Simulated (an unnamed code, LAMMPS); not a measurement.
# An extra electron or hole in a frame of aqueous Zn2+ and Br-, 2.1 mol of salt per kg of water from 300 K (81 atoms)

Does an extra electron or hole in a frame of aqueous Zn2+ and Br-, 2.1 mol of salt per kg of water from 300 K (81 atoms) stay spread out, or do the atoms trap it?

Program: the unnamed code. Level of theory: Kohn-Sham DFT, PBE+D4, PAW (set soft_2), plane waves. Results are calculated unless marked as measured.

### Step 1. The starting structure

The cell holds 81 atoms: 26 O, 52 H, 1 Zn and 2 Br. Its edges and angles: a = 9.404 Å, b = 9.404 Å, c = 9.404 Å, α = 90.0°, β = 90.0°, γ = 90.0°. 26 H2O, 1 Zn2+, 2 Br- placed at random, at 1.39 g/cm³; overlaps pushed apart, then 10 ps at 420 K with divalent ions of Li, Roberts, Chakravorty and Merz (J. Chem. Theory Comput. 9, 2733 (2013)); Joung-Cheatham ions (J. Phys. Chem. B 112, 9020 (2008)); SPC/E water (Berendsen, Grigera and Straatsma, J. Phys. Chem. 91, 6269 (1987)); charges of ions scaled by 0.85. Snapshot after 20 ps at 300 K and fixed volume.

What the set-up can't give: The network of contacts between molecules at the start is that of the classical potential that made the cell, and needn't be the one that DFT or experiment would give. Only the Γ point is sampled, in a cell whose shortest periodic width is 9 Å. The liquid is relaxed first, so the results are those of a frozen frame at zero temperature.

### Step 2. Single point at the start

The forces at the start show how far the geometry lies from a minimum of this functional.

Contents of input.yaml:

```yaml
crystal:
  lattice:
    - [9.40369, 0.0, 0.0]
    - [0.0, 9.40369, 0.0]
    - [0.0, 0.0, 9.40369]
  atoms:
    - { symbol: O, position: [0.13285, 0.41968, 0.71516] }
    - { symbol: H, position: [0.19708, 0.50409, 0.70762] }
    - { symbol: H, position: [0.18513, 0.33247, 0.68401] }
    - { symbol: O, position: [0.76356, 0.04067, 0.62989] }
    - { symbol: H, position: [0.84774, 0.06634, 0.68959] }
    - { symbol: H, position: [0.79645, 0.99147, 0.54154] }
    - { symbol: O, position: [0.58297, 0.27342, 0.7297] }
    - { symbol: H, position: [0.48288, 0.26264, 0.69544] }
    - { symbol: H, position: [0.63756, 0.18475, 0.70813] }
    - { symbol: O, position: [0.96241, 0.97655, 0.14237] }
    - { symbol: H, position: [0.01036, 0.0292, 0.22134] }
    - { symbol: H, position: [0.88495, 0.03685, 0.10146] }
    - { symbol: O, position: [0.32043, 0.23475, 0.01287] }
    - { symbol: H, position: [0.39636, 0.24363, 0.08679] }
    - { symbol: H, position: [0.33732, 0.14711, 0.95506] }
    - { symbol: O, position: [0.98957, 0.10046, 0.80002] }
    - { symbol: H, position: [0.07121, 0.03825, 0.82782] }
    - { symbol: H, position: [0.98537, 0.18456, 0.86496] }
    - { symbol: O, position: [0.59009, 0.5297, 0.59104] }
    - { symbol: H, position: [0.60549, 0.54679, 0.48722] }
    - { symbol: H, position: [0.49568, 0.56926, 0.61985] }
    - { symbol: O, position: [0.75753, 0.63309, 0.82671] }
    - { symbol: H, position: [0.85963, 0.64839, 0.8522] }
    - { symbol: H, position: [0.70299, 0.72285, 0.84341] }
    - { symbol: O, position: [0.48495, 0.15746, 0.45837] }
    - { symbol: H, position: [0.51072, 0.20418, 0.36638] }
    - { symbol: H, position: [0.54604, 0.07163, 0.47287] }
    - { symbol: O, position: [0.50762, 0.50889, 0.89806] }
    - { symbol: H, position: [0.48646, 0.54007, 0.9975] }
    - { symbol: H, position: [0.45335, 0.56952, 0.8296] }
    - { symbol: O, position: [0.34699, 0.64552, 0.65625] }
    - { symbol: H, position: [0.32011, 0.72343, 0.72345] }
    - { symbol: H, position: [0.29781, 0.66048, 0.56315] }
    - { symbol: O, position: [0.90826, 0.83108, 0.38355] }
    - { symbol: H, position: [0.94618, 0.87649, 0.29518] }
    - { symbol: H, position: [0.91476, 0.72531, 0.37464] }
    - { symbol: O, position: [0.84944, 0.37918, 0.66973] }
    - { symbol: H, position: [0.95266, 0.35771, 0.68361] }
    - { symbol: H, position: [0.83425, 0.41865, 0.57216] }
    - { symbol: O, position: [0.28712, 0.17571, 0.67029] }
    - { symbol: H, position: [0.26746, 0.08862, 0.72807] }
    - { symbol: H, position: [0.32562, 0.14729, 0.57532] }
    - { symbol: O, position: [0.53576, 0.44386, 0.32163] }
    - { symbol: H, position: [0.50387, 0.40949, 0.41708] }
    - { symbol: H, position: [0.45352, 0.48778, 0.27048] }
    - { symbol: O, position: [0.15994, 0.42607, 0.33493] }
    - { symbol: H, position: [0.17222, 0.44291, 0.23065] }
    - { symbol: H, position: [0.14935, 0.51934, 0.3849] }
    - { symbol: O, position: [0.64972, 0.90508, 0.87074] }
    - { symbol: H, position: [0.67875, 0.96741, 0.78961] }
    - { symbol: H, position: [0.62198, 0.96553, 0.95372] }
    - { symbol: O, position: [0.83957, 0.40676, 0.36731] }
    - { symbol: H, position: [0.75044, 0.36672, 0.32534] }
    - { symbol: H, position: [0.92179, 0.34414, 0.34225] }
    - { symbol: O, position: [0.00257, 0.71047, 0.03413] }
    - { symbol: H, position: [0.97113, 0.80246, 0.07725] }
    - { symbol: H, position: [0.09032, 0.72661, 0.97627] }
    - { symbol: O, position: [0.12282, 0.12104, 0.34821] }
    - { symbol: H, position: [0.21082, 0.07065, 0.31621] }
    - { symbol: H, position: [0.14083, 0.22582, 0.35053] }
    - { symbol: O, position: [0.19798, 0.75028, 0.41115] }
    - { symbol: H, position: [0.13768, 0.82219, 0.46117] }
    - { symbol: H, position: [0.27886, 0.79941, 0.36265] }
    - { symbol: O, position: [0.65839, 0.71876, 0.27142] }
    - { symbol: H, position: [0.70247, 0.6284, 0.23676] }
    - { symbol: H, position: [0.73108, 0.7757, 0.32418] }
    - { symbol: O, position: [0.32414, 0.93634, 0.22455] }
    - { symbol: H, position: [0.42652, 0.96475, 0.22904] }
    - { symbol: H, position: [0.29274, 0.93286, 0.12301] }
    - { symbol: O, position: [0.77531, 0.369, 0.95028] }
    - { symbol: H, position: [0.88057, 0.35938, 0.9619] }
    - { symbol: H, position: [0.72616, 0.32114, 0.03152] }
    - { symbol: O, position: [0.05928, 0.35093, 0.96192] }
    - { symbol: H, position: [0.0821, 0.39748, 0.86908] }
    - { symbol: H, position: [0.14517, 0.29957, 0.99788] }
    - { symbol: O, position: [0.39474, 0.6364, 0.14171] }
    - { symbol: H, position: [0.31841, 0.71029, 0.137] }
    - { symbol: H, position: [0.48138, 0.6778, 0.1874] }
    - { symbol: Zn, position: [0.67576, 0.44774, 0.77944] }
    - { symbol: Br, position: [0.64458, 0.12113, 0.15789] }
    - { symbol: Br, position: [0.24914, 0.89368, 0.85623] }
kpoints:
  mp_grid: { grid: [1, 1, 1] }
hamiltonian:
  xc: pbe
  dispersion: d4
scf:
  occupations: { method: fixed }
output:
  forces: true
```

Started as:

```sh
$ dft run input.yaml --threads 4 --pin off --max-ram 8192MiB --backend cpu --events-out ev --progress --plain --runs-dir out
```

Numbers of over 12 decimals in the logs are rounded to 6 here.

The program printed:

```text
Engine: dft, x86_64-unknown-linux-gnu
Pseudopotentials: kind: paw
Pseudopotential: O, paw, valence charge 6, recommended cutoff 420 eV (normal), O.paw
Pseudopotential: H, paw, valence charge 1, recommended cutoff 420 eV (normal), H.paw
Pseudopotential: Zn, paw, valence charge 12, recommended cutoff 420 eV (normal), Zn.paw
Pseudopotential: Br, paw, valence charge 7, recommended cutoff 420 eV (normal), Br.paw
[... 5 lines on functional and potentials left out ...]
Crystal: 81 atoms, lattice volume = 831.563 Å³
Basis set: ecut = 420 eV, 16279 PW (Γ), exchange–correlation on 128×128×128 points (8 copies of the dense FFT grid, shifted against one another)
Bands: 198, of which v1, the nominal top of the filled ones, is band 117 counted from 1 (116 counted from 0)
Symmetry: 1 space group operations
Space group: P1 (ITA 1), of the structure as read, at distance tolerance 9.4e-5 Å
k-points: 1
[... 9 lines on functional and potentials left out ...]
Initial density: superposition of atomic densities (neutral atoms: chi_scale 0, normalization atom), corrected by the library's trained network
Initial wavefunctions: pseudopotential atomic-orbital guess
Functional: x = pbe(κ = 0.804, μ = 0.219515), c = pbe(β = 0.066725)
SCF iter   1: F=—  HF=-24478.290611 eV  |F-HF|=—  |Δ(HF+E_count)|=         —  Δρ=2.92e-3  dr2=8.26e-2  ethr=1.77e-3  ⟨swp⟩=5.0  Hψ=655  notcnv=0  defer=78
preconditioner: auto → Resta (q_TF=auto, 2.209 Å⁻¹)  ε∞=2.3  [insulator: Δε(μ)=3.723 eV  Ē_g=17.278 eV  n_scr=146 (ndim 8)  ℏωp=19.7 eV  f_vac=0.232  ε∞_Penn≈2.3]
SCF iter   2: F=—  HF=-24478.251084 eV  |F-HF|=—  |Δ(HF+E_count)|=   3.95e-2  Δρ=1.38e-3  dr2=1.62e-2  ethr=3.53e-5  ⟨swp⟩=2.0  Hψ=297  notcnv=0  defer=79
SCF iter   3: F=—  HF=-24478.239055 eV  |F-HF|=—  |Δ(HF+E_count)|=   1.20e-2  Δρ=6.02e-4  dr2=4.22e-3  ethr=6.91e-6  ⟨swp⟩=2.0  Hψ=215  notcnv=0  defer=29
automatic band count: iteration 3 solves 148 bands in place of 198: the levels show a gap, and the empty bands left out lie too high to hold charge; the band table lists the bands solved (type scf.n_extra_bands for more)
SCF iter   4: F=—  HF=-24478.237697 eV  |F-HF|=—  |Δ(HF+E_count)|=   1.36e-3  Δρ=2.27e-4  dr2=3.91e-4  ethr=1.81e-6  ⟨swp⟩=2.0  Hψ=215  notcnv=0  defer=29
SCF iter   5: F=—  HF=-24478.237678 eV  |F-HF|=—  |Δ(HF+E_count)|=   1.90e-5  Δρ=1.15e-4  dr2=8.94e-5  ethr=1.67e-7  ⟨swp⟩=3.0  Hψ=210  notcnv=0  defer=29
SCF iter   6: F=—  HF=-24478.238730 eV  |F-HF|=—  |Δ(HF+E_count)|=   1.05e-3  Δρ=3.13e-5  dr2=7.17e-6  ethr=3.82e-8  ⟨swp⟩=2.0  Hψ=235  notcnv=0  defer=27
SCF iter   7: F=—  HF=-24478.238733 eV  |F-HF|=—  |Δ(HF+E_count)|=   2.96e-6  Δρ=1.32e-5  dr2=1.07e-6  ethr=3.06e-9  ⟨swp⟩=2.0  Hψ=241  notcnv=0  defer=28
SCF iter   8: F=—  HF=-24478.238733 eV  |F-HF|=—  |Δ(HF+E_count)|=   3.27e-7  Δρ=4.55e-6  dr2=1.46e-7  ethr=4.57e-10  ⟨swp⟩=2.0  Hψ=239  notcnv=0  defer=28
SCF iter   9: F=-24478.238733 eV  HF=-24478.238733 eV  |F-HF|=5.49e-9  |Δ(HF+E_count)|=   5.01e-8  Δρ=1.06e-6  dr2=9.18e-9  ethr=4.27e-11  ⟨swp⟩=4.0  Hψ=469  notcnv=0
SCF 1 converged in 9 iterations: F = -24478.238733 eV  dr2 = 9.18e-9
  greatest PAW one-centre occupation: 0.994 electrons in one spin orbital (limit 2), on the Zn atom at site 78 (counted from 0), in its partial waves of l = 2
SCF converged after 9 iterations
Free energy (F): -24478.238733 eV
Harris-Foulkes:  -24478.238733 eV  (|F-HF|=5.49e-9)
Internal energy: -24478.238733 eV  (E = F + TS)
E sigma→0 (E₀):  -24478.238733 eV
Fermi energy:    -1.347558 eV
--- Per-component energies (eV) ---
  E_band       = -2031.719739
  E_kinetic    = 5648.294577
  E_local      = -20493.036992  (includes V_loc(G=0)·N_el)
  E_nonlocal   = 2103.103752
  E_hartree    = 7697.033337
  E_xc         = -3023.106436
  E_vxc        = -3271.421697  (∫ρ·V_xc dr)
  E_paw        = -10481.218655  (= ΣΔE_a)
  E_vpaw       = -1412.733858  (= ΣTr[D̂ρ^β])
  E_aug_tail   = 0.004311  (compensation charges beyond the density's cutoff)
  E_ewald      = -5926.310190
  E_disp       = -3.002437  (pairwise vdW)
  E_smearing   = -0.000000  (= −TS)
  E_closure    = -0.000000  (closes the sum)
  Σ components = -24478.238733   (vs F -24478.238733, Δ=0.00e0)
--- Forces (eV/Å), atoms counted from 1 ---
  atom   1  O      0.61248754     0.69843889    -0.76681094
  atom   2  H     -0.28679676    -0.85137984    -0.14551097
  atom   3  H      0.27342722     0.13138344     0.26677762
  atom   4  O     -0.08744037    -0.31423653    -0.57703205
  atom   5  H      0.32451723    -0.22628015    -0.38775722
  atom   6  H     -0.04797927     0.51891179     1.17808414
  atom   7  O     -1.08304185    -1.95510552    -0.29585883
  atom   8  H      0.84085564    -0.33038726     0.39670889
  atom   9  H     -0.48736776     0.83952623    -0.30984637
  atom  10  O     -0.01718768     0.41086313    -0.00304825
  atom  11  H     -0.10065527     0.67548444    -0.64022928
  atom  12  H      0.49910639    -0.50437414     0.77308673
  atom  13  O      0.34385129    -0.44608502     0.24019857
  atom  14  H     -0.49882069    -0.57861147    -1.06059573
[...]
atom  80  Br    -0.20387868     0.07089226    -0.03226484
  atom  81  Br     0.27555434    -0.14415354     0.35782658
  max |Σ_I F_I| component: 5.14e-5 eV/Å
```

Elapsed: 4.6 s, on 4 threads of Intel Xeon 6975P-C (Granite Rapids), shared host; peak memory 0.91 GiB.

In the SCF lines HF is the Harris–Foulkes energy and dr2 the Hartree energy of the density residual, in eV; the loop may stop once dr2 is under the threshold and the program's other checks hold. Hψ counts applications of the Hamiltonian.

The r.m.s. force at the start is 0.59 eV/Å.

### Step 3. Relaxation

The atoms are relaxed in the fixed cell, aiming at the force tolerance of the input.

Contents of input.yaml:

```yaml
crystal:
  lattice:
    - [9.40369, 0.0, 0.0]
    - [0.0, 9.40369, 0.0]
    - [0.0, 0.0, 9.40369]
  atoms:
    [... the 81 atom lines of step 2 ...]
kpoints:
  mp_grid: { grid: [1, 1, 1] }
hamiltonian:
  xc: pbe
  dispersion: d4
scf:
  occupations: { method: fixed }
output:
  forces: true
relax:
  f_tol: 0.06
  max_steps: 150
```

The program printed:

```text
[...]
Crystal: 81 atoms, lattice volume = 831.563 Å³
Basis set: ecut = 420 eV, 16279 PW (Γ), exchange–correlation on 128×128×128 points (8 copies of the dense FFT grid, shifted against one another)
Bands: 198, of which v1, the nominal top of the filled ones, is band 117 counted from 1 (116 counted from 0)
Symmetry: 1 space group operations
[...]
k-points: 1
[...]
SCF iter   1: F=—  HF=-24478.290611 eV  |F-HF|=—  |Δ(HF+E_count)|=         —  Δρ=2.92e-3  dr2=8.26e-2  ethr=1.77e-3  ⟨swp⟩=5.0  Hψ=655  notcnv=0  defer=78
[...]
SCF iter   6: F=-24478.238732 eV  HF=-24478.238730 eV  |F-HF|=2.16e-6  |Δ(HF+E_count)|=   1.61e-5  Δρ=3.16e-5  dr2=7.24e-6  ethr=3.82e-8  ⟨swp⟩=4.0  Hψ=450  notcnv=0
SCF 1 converged in 6 iterations: F = -24478.238732 eV  dr2 = 7.24e-6
[...]
relax step   1: F+E_penalty+E_count = -24478.23873178 eV  Δ(F+E_penalty+E_count) = +0.000e0 eV  max|allowed force component| = 1.955e0 eV/Å  Δτ_max = 0.0000 Å  (6 SCF iters, dr2 threshold 9.00e-5 eV, accepted)
[... from here on, the SCF cycles and remarks between the steps are left out ...]
relax step   2: F+E_penalty+E_count = -24480.55640034 eV  Δ(F+E_penalty+E_count) = -2.318e0 eV  max|allowed force component| = 1.607e0 eV/Å  Δτ_max = 0.1949 Å  (7 SCF iters, dr2 threshold 1.00e-4 eV, accepted)
relax step   3: F+E_penalty+E_count = -24481.36354506 eV  Δ(F+E_penalty+E_count) = -8.071e-1 eV  max|allowed force component| = 1.803e0 eV/Å  Δτ_max = 0.1936 Å  (6 SCF iters, dr2 threshold 1.00e-4 eV, accepted)
relax step   4: F+E_penalty+E_count = -24481.80275889 eV  Δ(F+E_penalty+E_count) = -4.392e-1 eV  max|allowed force component| = 1.099e0 eV/Å  Δτ_max = 0.1951 Å  (6 SCF iters, dr2 threshold 1.00e-4 eV, accepted)
relax step   5: F+E_penalty+E_count = -24482.08684358 eV  Δ(F+E_penalty+E_count) = -2.841e-1 eV  max|allowed force component| = 1.704e0 eV/Å  Δτ_max = 0.1956 Å  (6 SCF iters, dr2 threshold 1.00e-4 eV, accepted)
relax step   6: F+E_penalty+E_count = -24482.34153318 eV  Δ(F+E_penalty+E_count) = -2.547e-1 eV  max|allowed force component| = 1.420e0 eV/Å  Δτ_max = 0.1987 Å  (6 SCF iters, dr2 threshold 1.00e-4 eV, accepted)
relax step   7: F+E_penalty+E_count = -24482.51901021 eV  Δ(F+E_penalty+E_count) = -1.775e-1 eV  max|allowed force component| = 2.602e0 eV/Å  Δτ_max = 0.1951 Å  (6 SCF iters, dr2 threshold 1.00e-4 eV, accepted)
relax step   8: F+E_penalty+E_count = -24482.76755422 eV  Δ(F+E_penalty+E_count) = -2.485e-1 eV  max|allowed force component| = 1.704e0 eV/Å  Δτ_max = 0.2000 Å  (6 SCF iters, dr2 threshold 1.00e-4 eV, accepted)
relax step   9: F+E_penalty+E_count = -24482.98423563 eV  Δ(F+E_penalty+E_count) = -2.167e-1 eV  max|allowed force component| = 4.953e-1 eV/Å  Δτ_max = 0.1933 Å  (6 SCF iters, dr2 threshold 1.00e-4 eV, accepted)
relax step  10: F+E_penalty+E_count = -24483.06673318 eV  Δ(F+E_penalty+E_count) = -8.250e-2 eV  max|allowed force component| = 3.558e-1 eV/Å  Δτ_max = 0.2000 Å  (7 SCF iters, dr2 threshold 2.07e-5 eV, accepted)
relax step  11: F+E_penalty+E_count = -24483.10304055 eV  Δ(F+E_penalty+E_count) = -3.631e-2 eV  max|allowed force component| = 9.325e-1 eV/Å  Δτ_max = 0.1944 Å  (7 SCF iters, dr2 threshold 1.07e-5 eV, accepted)
relax step  12: F+E_penalty+E_count = -24483.19597793 eV  Δ(F+E_penalty+E_count) = -9.294e-2 eV  max|allowed force component| = 6.154e-1 eV/Å  Δτ_max = 0.2000 Å  (5 SCF iters, dr2 threshold 1.00e-4 eV, accepted)
relax step  13: F+E_penalty+E_count = -24483.28819647 eV  Δ(F+E_penalty+E_count) = -9.222e-2 eV  max|allowed force component| = 7.431e-1 eV/Å  Δτ_max = 0.1963 Å  (5 SCF iters, dr2 threshold 1.00e-4 eV, accepted)
relax step  14: F+E_penalty+E_count = -24483.37546517 eV  Δ(F+E_penalty+E_count) = -8.727e-2 eV  max|allowed force component| = 7.633e-1 eV/Å  Δτ_max = 0.1961 Å  (6 SCF iters, dr2 threshold 1.00e-4 eV, accepted)
relax step  15: F+E_penalty+E_count = -24483.46401886 eV  Δ(F+E_penalty+E_count) = -8.855e-2 eV  max|allowed force component| = 8.517e-1 eV/Å  Δτ_max = 0.1923 Å  (6 SCF iters, dr2 threshold 1.00e-4 eV, accepted)
relax step  16: F+E_penalty+E_count = -24483.54375747 eV  Δ(F+E_penalty+E_count) = -7.974e-2 eV  max|allowed force component| = 3.585e-1 eV/Å  Δτ_max = 0.2000 Å  (6 SCF iters, dr2 threshold 1.00e-4 eV, accepted)
relax step  17: F+E_penalty+E_count = -24483.58404350 eV  Δ(F+E_penalty+E_count) = -4.029e-2 eV  max|allowed force component| = 3.850e-1 eV/Å  Δτ_max = 0.1970 Å  (6 SCF iters, dr2 threshold 2.28e-5 eV, accepted)
relax step  18: F+E_penalty+E_count = -24483.61288780 eV  Δ(F+E_penalty+E_count) = -2.884e-2 eV  max|allowed force component| = 4.471e-1 eV/Å  Δτ_max = 0.1994 Å  (6 SCF iters, dr2 threshold 2.63e-5 eV, accepted)
relax step  19: F+E_penalty+E_count = -24483.63370287 eV  Δ(F+E_penalty+E_count) = -2.082e-2 eV  max|allowed force component| = 4.080e-1 eV/Å  Δτ_max = 0.1989 Å  (5 SCF iters, dr2 threshold 1.00e-4 eV, accepted)
relax step  20: F+E_penalty+E_count = -24483.65053595 eV  Δ(F+E_penalty+E_count) = -1.683e-2 eV  max|allowed force component| = 3.756e-1 eV/Å  Δτ_max = 0.1746 Å  (6 SCF iters, dr2 threshold 1.00e-4 eV, accepted)
relax step  21: F+E_penalty+E_count = -24483.65856434 eV  Δ(F+E_penalty+E_count) = -8.028e-3 eV  max|allowed force component| = 1.089e-1 eV/Å  Δτ_max = 0.1122 Å  (6 SCF iters, dr2 threshold 1.00e-4 eV, accepted)
relax step  22: F+E_penalty+E_count = -24483.66205008 eV  Δ(F+E_penalty+E_count) = -3.486e-3 eV  max|allowed force component| = 1.829e-1 eV/Å  Δτ_max = 0.0751 Å  (8 SCF iters, accepted)
relax step  23: F+E_penalty+E_count = -24483.66736629 eV  Δ(F+E_penalty+E_count) = -5.316e-3 eV  max|allowed force component| = 3.995e-2 eV/Å  Δτ_max = 0.0375 Å  (7 SCF iters, accepted)
SCF converged after 7 iterations
Free energy (F): -24483.667366 eV
[...]
Internal energy: -24483.667366 eV  (E = F + TS)
E sigma→0 (E₀):  -24483.667366 eV
Fermi energy:    -1.334736 eV
[...]
--- Forces (eV/Å), atoms counted from 1 ---
  atom   1  O     -0.00781447    -0.00295610     0.00077787
  atom   2  H      0.00446611     0.00113431    -0.00057738
  atom   3  H      0.00067290     0.00253525     0.00000439
  atom   4  O     -0.00902796     0.01764330    -0.00209329
  atom   5  H     -0.00614874     0.00260948    -0.00835095
  atom   6  H      0.01298103    -0.00494526     0.00085820
  atom   7  O     -0.00134538     0.01581812     0.00610080
  atom   8  H      0.00084743     0.00194321    -0.00201212
  atom   9  H      0.00256418    -0.01932410    -0.00688992
  atom  10  O      0.00553850    -0.01945749    -0.00435559
  atom  11  H     -0.00382259     0.00562619     0.00089288
  atom  12  H     -0.00308196     0.00684203    -0.00053585
  atom  13  O      0.01024482     0.02107723     0.01012436
  atom  14  H     -0.00317105    -0.00138636     0.00156355
[...]
atom  80  Br    -0.00200784     0.01366979     0.01121238
  atom  81  Br     0.00533067    -0.00435393     0.00090177
  max |Σ_I F_I| component: 2.12e-5 eV/Å
--- Relaxed structure (23 steps of the walk, 23 accepted, 0 SCFs on fresh bases) ---
  F+E_penalty+E_count = -24483.66736629 eV   max|allowed force component| = 3.995e-2 eV/Å
  atoms:
    - { symbol: O, position: [0.144157, 0.417416, 0.700029] }
    - { symbol: H, position: [0.201984, 0.502750, 0.675295] }
    - { symbol: H, position: [0.206110, 0.334435, 0.678123] }
    - { symbol: O, position: [0.755930, 0.044430, 0.652736] }
[...]
- { symbol: Br, position: [0.236011, 0.897398, 0.852981] }
```

Run time: 97 s. Hardware: 4 threads; peak memory 0.91 GiB.

The relaxation converged after 23 steps, 5.43 eV below its start, with a largest force component of 0.040 eV/Å.

[end of part 1 of 5]

[Logs are printed without paths, hosts, clocks, repeated set-up lines and the standing remarks that a program may print on its own settings, such as how far it seeks lower states.]

[Hosts, paths, dates, database ids (printed as entryN), source tags and the programs' standing remarks are cut or masked in the printed files.]
